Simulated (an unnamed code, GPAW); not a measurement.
## RbS3I (model structure): convergence and level of theory in optics

Settings are changed, step by step, from a base run on RbS3I (model structure). The structure is a model built here, which may or may not match a known phase. It was built so: All K replaced by Rb and O replaced by S in the R3m structure of KIO3. The cell is first relaxed with the unnamed code.

Calculated with GPAW 26.7.0; DFT, RPBE, plane-wave PAW (GPAW data sets), scalar-relativistic, RPA, optical limit.

Most raw output is cut from this account.

### 1. Starting point

The structure is trigonal, space group R3m (No. 160). The conventional cell has a = 7.755 Å, b = 7.755 Å, c = 9.694 Å, α = 90.00°, β = 90.00°, γ = 120.00°. Nearest to I lie 3 S at 2.19 Å and 7 Rb at 4.73 to 4.79 Å. Rb has 12 S at 3.69 to 4.25 Å and 7 I at 4.73 to 4.79 Å nearest. Nearest to S lie 1 I at 2.19 Å and 4 Rb at 3.69 to 4.25 Å. All K replaced by Rb and O replaced by S in the R3m structure of KIO3. Farther neighbours and most contacts between anions are not listed.

### 2. Relaxation

The structure was built or cut out here, so it is relaxed before any spectrum is computed.

This step: DFT, RPBE, plane-wave PAW, default files, scalar-relativistic, relaxation (unnamed code).

The input, input.yaml:

```yaml
crystal:
  lattice:
    - [3.877722, 2.23880384, 3.23131267]
    - [-3.877722, 2.23880384, 3.23131267]
    - [0.0, -4.47760768, 3.23131267]
  atoms:
    - { symbol: I, position: [0.5, 0.5, 0.5] }
    - { symbol: Rb, position: [0.0093, 0.0093, 0.0093] }
    - { symbol: S, position: [0.1072, 0.5442, 0.5442] }
    - { symbol: S, position: [0.5442, 0.5442, 0.1072] }
    - { symbol: S, position: [0.5442, 0.1072, 0.5442] }
kpoints:
  mp_grid: { grid: [4, 4, 4] }
scf:
  occupations: { method: fermi_dirac, width: 0.05 }
hamiltonian:
  xc: rpbe
output:
  forces: true
  stress: true
relax:
  f_tol: 0.02
  max_steps: 50
  cell: {}
```

The run is started by

```sh
> dft run input.yaml --threads 1 --pin off --max-ram 4096MiB --backend cpu --events-out ev --progress --plain --runs-dir out
```

The job ended after 73 s (1 thread of Arm Neoverse V2, shared host; peak memory 0.41 GiB).

The steps of the relaxation:

| step | energy less that of the first step (eV) | largest force component (eV/Å) | pressure (GPa) | volume (Å³) |
| --- | --- | --- | --- | --- |
| 1 | 0.0000 | 2.6860 | 6.97 | 168.32 |
| 2 | -0.7191 | 0.1510 | 0.38 | 179.40 |
| 3 | -0.7859 | 0.2058 | 0.18 | 184.80 |
| 4 | -0.8398 | 0.0291 | 0.13 | 191.24 |
| 5 | -0.8727 | 0.0993 | 0.16 | 195.15 |
| 6 | -0.8895 | 0.1071 | 0.10 | 197.57 |
| 7 | -0.8919 | 0.0319 | 0.02 | 197.16 |
| 8 | -0.8922 | 0.0110 | -0.02 | 196.62 |
| 9* | -0.9122 | 0.0123 | 0.15 | 196.62 |
| 10 | -0.9241 | 0.0884 | 0.19 | 200.18 |
| 11 | -0.9323 | 0.0886 | 0.02 | 206.81 |
| 12 | -0.9333 | 0.0350 | 0.03 | 209.83 |
| 13 | -0.9334 | 0.0011 | 0.00 | 209.82 |
| 14* | -0.9340 | 0.0012 | 0.00 | 209.82 |

Relaxation steps marked * repeat the geometry before them on a plane-wave basis chosen anew for their cell, so energy and pressure can jump there.

The run keeps the 6 symmetry operations that it works with, so distortions that break them were not tested.

| cell as run | before | after | change |
| --- | --- | --- | --- |
| a (Å) | 5.522 | 6.084 | +10.2 % |
| b (Å) | 5.522 | 6.084 | +10.2 % |
| c (Å) | 5.522 | 6.084 | +10.2 % |
| α (°) | 89.22 | 76.84 | -13.9 % |
| β (°) | 89.22 | 76.84 | -13.9 % |
| γ (°) | 89.22 | 76.84 | -13.9 % |
| volume (Å³/atom) | 33.66 | 41.96 | +24.7 % |

The atoms that moved most (Å, as changes of fractional coordinates times the final cell):

| atom | dx | dy | dz | length |
| --- | --- | --- | --- | --- |
| S4 | 0.000 | 0.271 | 0.180 | 0.325 |
| S5 | 0.234 | -0.135 | 0.180 | 0.325 |
| S3 | -0.234 | -0.135 | 0.180 | 0.325 |
| Rb2 | 0.000 | 0.000 | -0.277 | 0.277 |
| I1 | 0.000 | 0.000 | -0.262 | 0.262 |

The relaxed structure:

```xyz
5
Lattice="3.7808 2.1828 4.2373 -3.7808 2.1828 4.2373 0.0000 -4.3657 4.2373" Properties=species:S:1:pos:R:3 pbc="T T T"
I     0.0000    0.0000    6.0939
Rb    0.0000    0.0000   -0.1585
S    -1.8866   -1.0892    5.2457
S     0.0000    2.1784    5.2457
S     1.8866   -1.0892    5.2457
```

The relaxation ends with a largest force component of 0.0012 eV/Å and a pressure of 0.00 GPa.

### 3. Ground state

First the ground state: is it a metal or has it a gap?

This step: DFT, RPBE, plane-wave PAW (GPAW data sets), scalar-relativistic, ground state (GPAW 26.7.0).

The input, gs.py:

```python
from ase import Atoms
from ase.dft.bandgap import bandgap
from gpaw import GPAW, PW, FermiDirac

atoms = Atoms(['I', 'Rb', 'S', 'S', 'S'],
              cell=[[3.78079118, 2.18284081, 4.23731599],
                    [-3.78079118, 2.18284081, 4.23731599],
                    [0.00000000, -4.36568161, 4.23731599]],
              scaled_positions=[[0.47938464, 0.47938464, 0.47938464],
                                [0.98753239, 0.98753239, 0.98753239],
                                [0.08000068, 0.57899114, 0.57899114],
                                [0.57899114, 0.57899114, 0.08000068],
                                [0.57899114, 0.08000068, 0.57899114]],
              pbc=[True, True, True])
atoms.calc = GPAW(mode=PW(500), xc='RPBE', kpts={'size': (4, 4, 4), 'gamma': True},
                  occupations=FermiDirac(0.05), maxiter=150, txt='gs.txt')
print('energy (eV)', atoms.get_potential_energy())
print('Fermi level (eV)', atoms.calc.get_fermi_level())
print('valence electrons', atoms.calc.get_number_of_electrons())
print('gap (eV)', bandgap(atoms.calc, output=None)[0])
print('direct gap (eV)', bandgap(atoms.calc, direct=True, output=None)[0])
atoms.calc.write('gs.gpw')
```

The run is started by

```sh
> OMP_NUM_THREADS=1 python gs.py
```

Read-outs, printed or worked out from the files:

```
energy                 : -13.32 eV
Fermi energy           : 1.194 eV
gap on the k-mesh      : 1.020 eV
direct gap on the mesh : 1.020 eV
electrons              : 34
```

There is a gap, 1.02 eV on this mesh (points off the mesh can give less), so no carriers' term is needed.

### 4. Bands for the response

The response needs many more empty bands than the density does.

This step: DFT, RPBE, plane-wave PAW (GPAW data sets), scalar-relativistic, bands at fixed density (GPAW 26.7.0).

The input, nscf.py:

```python
from ase.dft.bandgap import bandgap
from gpaw import GPAW, FermiDirac

calc = GPAW('gs.gpw').fixed_density(kpts={'size': (6, 6, 6), 'gamma': True}, nbands=89, convergence={'bands': 83},
                                    occupations=FermiDirac(0.001), txt='nscf.txt')
print('gap (eV)', bandgap(calc, output=None)[0])
print('direct gap (eV)', bandgap(calc, direct=True, output=None)[0])
print('top band over the Fermi level (eV)', min(calc.get_eigenvalues(kpt=k)[82] for k in range(len(calc.get_ibz_k_points()))) - calc.get_fermi_level())
calc.write('full.gpw', mode='all')
```

The run is started by

```sh
> OMP_NUM_THREADS=1 python nscf.py
```

### 5. Dielectric function, RPA

Local fields let the induced charge screen the field inside the cell, which as a rule lowers ε, most along directions where the density is uneven.

This step: DFT, RPBE, plane-wave PAW (GPAW data sets), scalar-relativistic, RPA, optical limit (GPAW 26.7.0).

The input, df.py:

```python
from gpaw.response.df import DielectricFunction

df = DielectricFunction('full.gpw', frequencies={'type': 'nonlinear', 'domega0': 0.03, 'omega2': 8},
                        ecut=50,
                        eta=0.2,
                        nbands=83,
                        txt='df.txt')
for direction in ['x', 'z']:
    df.get_dielectric_function(xc='RPA', direction=direction, filename=f'df_{direction}.csv')
```

The run is started by

```sh
> OMP_NUM_THREADS=1 python df.py
```

Numbers from this step:

```
electronic dielectric constant ε∞, mean over x, y and z (by symmetry where fewer were run) : 3.697
```

The Im ε has structure finer than the step of the table below, so its rows give means over 0.5 eV, whole bins alone (the curve runs from 0 to 23.6 eV). Peaks (eV: height): E ∥ x 2.36: 2.96, 4.70: 2.61, 7.15: 2.86; E ∥ z 2.94: 1.02, 7.50: 1.92, 9.15: 1.48.

Sum at mesh points, not converged in k; values under the direct gap are tails of Lorentzian lines. Table of Im ε by photon energy; means over each step:

| photon energy (eV) | E ∥ x | E ∥ z |
| --- | --- | --- |
| 0.5 | 0.0856 | 0.0199 |
| 1.0 | 0.307 | 0.0580 |
| 1.5 | 1.15 | 0.232 |
| 2.0 | 2.47 | 0.608 |
| 2.5 | 2.80 | 0.745 |
| 3.0 | 2.58 | 0.947 |
| 3.5 | 1.87 | 0.602 |
| 4.0 | 1.37 | 0.277 |
| 4.5 | 2.01 | 0.222 |
| 5.0 | 1.37 | 0.410 |
| 5.5 | 0.867 | 0.670 |
| 6.0 | 1.28 | 0.847 |
| 6.5 | 2.04 | 0.933 |
| 7.0 | 2.72 | 1.46 |
| 7.5 | 2.76 | 1.84 |
| 8.0 | 2.56 | 1.41 |
| 8.5 | 2.63 | 1.07 |
| 9.0 | 2.50 | 1.33 |
| 9.5 | 2.21 | 1.41 |
| 10.0 | 1.86 | 1.35 |
| 10.5 | 1.70 | 1.44 |
| 11.0 | 1.23 | 1.29 |
| 11.5 | 0.945 | 1.20 |
| 12.0 | 0.910 | 1.14 |
| 12.5 | 0.893 | 1.16 |
| 13.0 | 0.840 | 1.16 |
| 13.5 | 0.792 | 1.26 |
| 14.0 | 0.761 | 1.21 |
| 14.5 | 0.788 | 1.10 |
| 15.0 | 0.741 | 1.06 |
| 15.5 | 0.675 | 0.963 |
| 16.0 | 0.658 | 0.871 |
| 16.5 | 0.632 | 0.802 |
| 17.0 | 0.626 | 0.809 |
| 17.5 | 0.556 | 0.709 |
| 18.0 | 0.524 | 0.672 |
| 18.5 | 0.512 | 0.713 |
| 19.0 | 0.486 | 0.711 |
| 19.5 | 0.489 | 0.646 |
| 20.0 | 0.490 | 0.608 |
| 20.5 | 0.422 | 0.576 |
| 21.0 | 0.394 | 0.542 |
| 21.5 | 0.362 | 0.534 |
| 22.0 | 0.355 | 0.495 |
| 22.5 | 0.339 | 0.483 |
| 23.0 | 0.353 | 0.465 |

### 6. Fewer bands

Transitions reach only as high as the empty bands summed, and the bands left out also lower the static response.

df.py, as its differences from that of step 5:

```diff
@@ -5,5 +5,5 @@
                         eta=0.2,
-                        nbands=83,
+                        nbands=39,
                         txt='df.txt')
-for direction in ['x', 'z']:
+for direction in ['x']:
     df.get_dielectric_function(xc='RPA', direction=direction, filename=f'df_{direction}.csv')
```

The run is started by

```sh
> OMP_NUM_THREADS=1 python df.py
```

Read-outs, printed or worked out from the files:

```
electronic dielectric constant ε∞ along x : 4.151
```

The runs together. The Im ε by photon energy; read off at these points:

| photon energy (eV) | base run | fewer bands |
| --- | --- | --- |
| 0.00 | 0 | 0 |
| 0.50 | 0.0822 | 0.0794 |
| 1.00 | 0.274 | 0.265 |
| 1.50 | 1.11 | 1.07 |
| 2.00 | 2.52 | 2.43 |
| 2.36 | 2.96 | 2.87 |
| 2.50 | 2.85 | 2.77 |
| 3.00 | 2.65 | 2.56 |
| 3.50 | 1.84 | 1.76 |
| 4.00 | 1.33 | 1.20 |
| 4.50 | 1.98 | 1.61 |
| 4.70 | 2.61 | 2.45 |
| 4.75 | 2.48 | 2.53 |
| 5.00 | 1.20 | 1.36 |
| 5.50 | 0.857 | 0.848 |
| 6.00 | 1.28 | 1.22 |
| 6.50 | 2.10 | 1.97 |
| 7.00 | 2.79 | 2.63 |
| 7.15 | 2.86 | 2.70 |
| 7.50 | 2.79 | - |
| 8.00 | 2.55 | - |
| 8.50 | 2.67 | - |
| 9.00 | 2.48 | - |
| 9.50 | 2.22 | - |
| 10.00 | 1.84 | - |
| 10.50 | 1.74 | - |
| 11.00 | 1.22 | - |
| 11.50 | 0.928 | - |
| 12.00 | 0.909 | - |
| 12.50 | 0.894 | - |
| 13.00 | 0.841 | - |
| 13.50 | 0.797 | - |
| 14.00 | 0.755 | - |
| 14.50 | 0.792 | - |
| 15.00 | 0.741 | - |
| 15.50 | 0.675 | - |
| 16.00 | 0.662 | - |
| 16.50 | 0.625 | - |
| 17.00 | 0.631 | - |
| 17.50 | 0.548 | - |
| 18.00 | 0.523 | - |
| 18.50 | 0.515 | - |
| 19.00 | 0.485 | - |
| 19.50 | 0.490 | - |
| 20.00 | 0.496 | - |
| 20.50 | 0.414 | - |
| 21.00 | 0.398 | - |
| 21.50 | 0.360 | - |
| 22.00 | 0.354 | - |
| 22.50 | 0.338 | - |
| 23.00 | 0.350 | - |
| 23.50 | 0.386 | - |

ε∞ along x goes from 4.27 to 4.15.

### 7. Local-field cutoff, 100 eV

The size of the dielectric matrix is changed.

The input, df.py:

```python
from gpaw.response.df import DielectricFunction

df = DielectricFunction('full.gpw', frequencies={'type': 'nonlinear', 'domega0': 0.03, 'omega2': 8},
                        ecut=100,
                        eta=0.2,
                        nbands=83,
                        txt='df.txt')
for direction in ['z']:
    df.get_dielectric_function(xc='RPA', direction=direction, filename=f'df_{direction}.csv')
```

The run is started by

```sh
> OMP_NUM_THREADS=1 python df.py
```

This step gave:

| Quantity | Value |
| --- | --- |
| electronic dielectric constant ε∞ along z | 2.553 |

The runs together. Im ε against photon energy; read off at these points:

| photon energy (eV) | base run | local-field cutoff, 100 eV |
| --- | --- | --- |
| 0.0 | 0 | 0 |
| 1.0 | 0.0546 | 0.0540 |
| 2.0 | 0.612 | 0.607 |
| 3.0 | 1.00 | 1.00 |
| 4.0 | 0.267 | 0.266 |
| 5.0 | 0.419 | 0.412 |
| 6.0 | 0.870 | 0.861 |
| 7.0 | 1.46 | 1.45 |
| 7.5 | 1.92 | 1.92 |
| 8.0 | 1.40 | 1.42 |
| 9.0 | 1.36 | 1.29 |
| 9.2 | 1.48 | 1.48 |
| 10.0 | 1.33 | 1.35 |
| 10.5 | 1.47 | 1.48 |
| 11.0 | 1.29 | 1.29 |
| 12.0 | 1.14 | 1.14 |
| 13.0 | 1.15 | 1.15 |
| 13.6 | 1.28 | 1.28 |
| 14.0 | 1.21 | 1.21 |
| 15.0 | 1.07 | 1.06 |
| 16.0 | 0.871 | 0.869 |
| 17.0 | 0.819 | 0.822 |
| 18.0 | 0.671 | 0.675 |
| 19.0 | 0.718 | 0.720 |
| 20.0 | 0.604 | 0.603 |
| 21.0 | 0.546 | 0.535 |
| 22.0 | 0.490 | 0.485 |
| 23.0 | 0.463 | 0.463 |

ε∞ along z hardly moves (2.558 to 2.553).

### 8. One more variant

In this try the input is made faulty on purpose, to show what that does.

The input, df.py:

```python
from gpaw.response.df import DielectricFunction

df = DielectricFunction('full.gpw', frequencies={'type': 'nonlinear', 'domega0': 0.03, 'omega2': 8},
                        ecut=50,
                        eta=0.2,
                        nbands=83,
                        txt='df.txt')
for direction in ['w']:
    df.get_dielectric_function(xc='RPA', direction=direction, filename=f'df_{direction}.csv')
```

The run is started by

```sh
> OMP_NUM_THREADS=1 python df.py
```

The run ended with an error.

The fault put into the input: a direction that is no axis.

The cure is to go back to the base run's input.

### 9. Scissors of 0.5 eV

A scissors shift moves all empty bands up rigidly, as a cheap stand-in for the quasiparticle correction.

df.py, as its differences from that of step 8:

```diff
@@ -6,4 +6,5 @@
                         nbands=83,
+                        eshift=0.5,
                         txt='df.txt')
-for direction in ['w']:
+for direction in ['x']:
     df.get_dielectric_function(xc='RPA', direction=direction, filename=f'df_{direction}.csv')
```

The run is started by

```sh
> OMP_NUM_THREADS=1 python df.py
```

Read-outs, printed or worked out from the files:

```
electronic dielectric constant ε∞ along x : 3.917
main peak of Im epsilon, first axis       : 2.839 eV
```

The Im ε has structure finer than the step of the table below, so its rows give means over 0.5 eV, whole bins alone (the curve runs from 0 to 23.6 eV). Peaks (eV: height): base run 2.36: 2.96, 4.70: 2.61, 7.15: 2.86; scissors of 0.5 eV 2.86: 2.98, 5.22: 2.75, 7.61: 2.87.

The runs together. The Im ε by photon energy; means over each step:

| photon energy (eV) | base run | scissors of 0.5 eV |
| --- | --- | --- |
| 0.5 | 0.0856 | 0.0436 |
| 1.0 | 0.307 | 0.113 |
| 1.5 | 1.15 | 0.326 |
| 2.0 | 2.47 | 1.16 |
| 2.5 | 2.80 | 2.49 |
| 3.0 | 2.58 | 2.83 |
| 3.5 | 1.87 | 2.60 |
| 4.0 | 1.37 | 1.90 |
| 4.5 | 2.01 | 1.38 |
| 5.0 | 1.37 | 2.05 |
| 5.5 | 0.867 | 1.49 |
| 6.0 | 1.28 | 0.887 |
| 6.5 | 2.04 | 1.29 |
| 7.0 | 2.72 | 2.06 |
| 7.5 | 2.76 | 2.73 |
| 8.0 | 2.56 | 2.78 |
| 8.5 | 2.63 | 2.58 |
| 9.0 | 2.50 | 2.66 |
| 9.5 | 2.21 | 2.54 |
| 10.0 | 1.86 | 2.25 |
| 10.5 | 1.70 | 1.90 |
| 11.0 | 1.23 | 1.74 |
| 11.5 | 0.945 | 1.27 |
| 12.0 | 0.910 | 0.973 |
| 12.5 | 0.893 | 0.933 |
| 13.0 | 0.840 | 0.913 |
| 13.5 | 0.792 | 0.858 |
| 14.0 | 0.761 | 0.810 |
| 14.5 | 0.788 | 0.778 |
| 15.0 | 0.741 | 0.806 |
| 15.5 | 0.675 | 0.755 |
| 16.0 | 0.658 | 0.688 |
| 16.5 | 0.632 | 0.669 |
| 17.0 | 0.626 | 0.641 |
| 17.5 | 0.556 | 0.636 |
| 18.0 | 0.524 | 0.565 |
| 18.5 | 0.512 | 0.533 |
| 19.0 | 0.486 | 0.520 |
| 19.5 | 0.489 | 0.493 |
| 20.0 | 0.490 | 0.496 |
| 20.5 | 0.422 | 0.496 |
| 21.0 | 0.394 | 0.428 |
| 21.5 | 0.362 | 0.399 |
| 22.0 | 0.355 | 0.366 |
| 22.5 | 0.339 | 0.359 |
| 23.0 | 0.353 | 0.344 |

ε∞ along x goes from 4.27 to 3.92.

### 10. Bootstrap kernel with scissors of 1 eV

The bootstrap kernel takes its long-range strength from the dielectric function itself, with no typed parameter.

This step: DFT, RPBE, plane-wave PAW (GPAW data sets), scalar-relativistic, linear-response TDDFT with the bootstrap kernel, optical limit (GPAW 26.7.0).

The input, df.py:

```python
from gpaw.response.df import DielectricFunction

df = DielectricFunction('full.gpw', frequencies={'type': 'nonlinear', 'domega0': 0.03, 'omega2': 8},
                        ecut=50,
                        eta=0.2,
                        nbands=83,
                        eshift=1,
                        txt='df.txt')
for direction in ['x']:
    df.get_dielectric_function(xc='Bootstrap', direction=direction, filename=f'df_{direction}.csv')
```

The run is started by

```sh
> OMP_NUM_THREADS=1 python df.py
```

Read-outs, printed or worked out from the files:

- electronic dielectric constant ε∞ along x: 4.180
- main peak of Im epsilon, first axis: 3.191 eV

The Im ε has structure finer than the step of the table below, so its rows give means over 1 eV, whole bins alone (the curve runs from 0 to 23.6 eV). Peaks (eV: height): base run 2.4: 2.96, 4.7: 2.61, 7.2: 2.86; bootstrap kernel with scissors of 1 eV 3.2: 4.15, 5.7: 3.23, 8.0: 3.38.

The runs together. Table of Im ε by photon energy; means over each step:

| photon energy (eV) | base run | bootstrap kernel with scissors of 1 eV |
| --- | --- | --- |
| 1 | 0.390 | 0.0942 |
| 2 | 2.33 | 0.687 |
| 3 | 2.47 | 3.53 |
| 4 | 1.50 | 2.97 |
| 5 | 1.49 | 1.85 |
| 6 | 1.33 | 1.79 |
| 7 | 2.62 | 1.73 |
| 8 | 2.60 | 3.14 |
| 9 | 2.50 | 2.78 |
| 10 | 1.90 | 2.47 |
| 11 | 1.27 | 1.80 |
| 12 | 0.910 | 1.18 |
| 13 | 0.842 | 0.886 |
| 14 | 0.772 | 0.828 |
| 15 | 0.739 | 0.769 |
| 16 | 0.654 | 0.729 |
| 17 | 0.613 | 0.644 |
| 18 | 0.527 | 0.603 |
| 19 | 0.490 | 0.520 |
| 20 | 0.478 | 0.488 |
| 21 | 0.390 | 0.472 |
| 22 | 0.354 | 0.384 |
| 23 | 0.356 | 0.349 |

ε∞ along x goes from 4.27 to 4.18. Kernel and scissors change together here, so their effects are mixed.

### 11. Runs side by side

Missteps, static runs and runs along another axis are left out of this table.

Results by setting:

| no. | run | electronic dielectric constant ε∞ along x |
| --- | --- | --- |
| 1 | dielectric function, RPA | 4.267 |
| 2 | fewer bands | 4.151 |
| 3 | scissors of 0.5 eV | 3.917 |
| 4 | bootstrap kernel with scissors of 1 eV | 4.180 |

### 12. What came out

```json
{"electronic dielectric constant ε∞, mean over x, y and z (by symmetry where fewer were run) (RPA)": "3.70"}
```

**Reading.** ε∞, missteps apart, moves most in “scissors of 0.5 eV, E ∥ x” (-8 %), “fewer bands, E ∥ x” (-3 %) and “bootstrap kernel with scissors of 1 eV, E ∥ x” (-2 %). It changes by under 1 % in “local-field cutoff, 100 eV, E ∥ z”. On the mesh the gap is 1.02 eV and the least direct gap 1.02 eV. Across the runs of step 11 the electronic dielectric constant ε∞ along x runs from 3.92 (scissors of 0.5 eV) to 4.27 (dielectric function, RPA). In the base spectrum excitons and phonon-assisted transitions are missing; RPBE gaps are as a rule too small, which pulls the onset down and ε∞ up. Long-range and bootstrap kernels model the attraction of electron and hole only roughly. Spin-orbit coupling is left out although heavy atoms are present. The curves end at 24 eV, about where the summed bands run out. The cell grew by 25 % in the relaxation, which can come from the guessed start or, where layers or molecules are weakly bound, from the missing dispersion term; a larger cell lowers ε. In the base run the sum runs over mesh points 0.18 Å⁻¹ apart with no interpolation, so peaks are partly noise of the mesh; over so small a direct gap single mesh points weigh heavily, so ε∞, n and their changes from run to run can be far off. Besides steps told in other documents, this task had 2 runs with a known fault of program or setting; those not told in a step above aren't shown.

[Machine, clock and banner lines and Python warnings are left out of the logs.]

[Logs are printed without paths, hosts, clocks, repeated set-up lines and the standing remarks that a program may print on its own settings, such as how far it seeks lower states.]

[Hosts, paths, dates, database ids (printed as entryN), source tags and the programs' standing remarks are cut or masked in the printed files.]
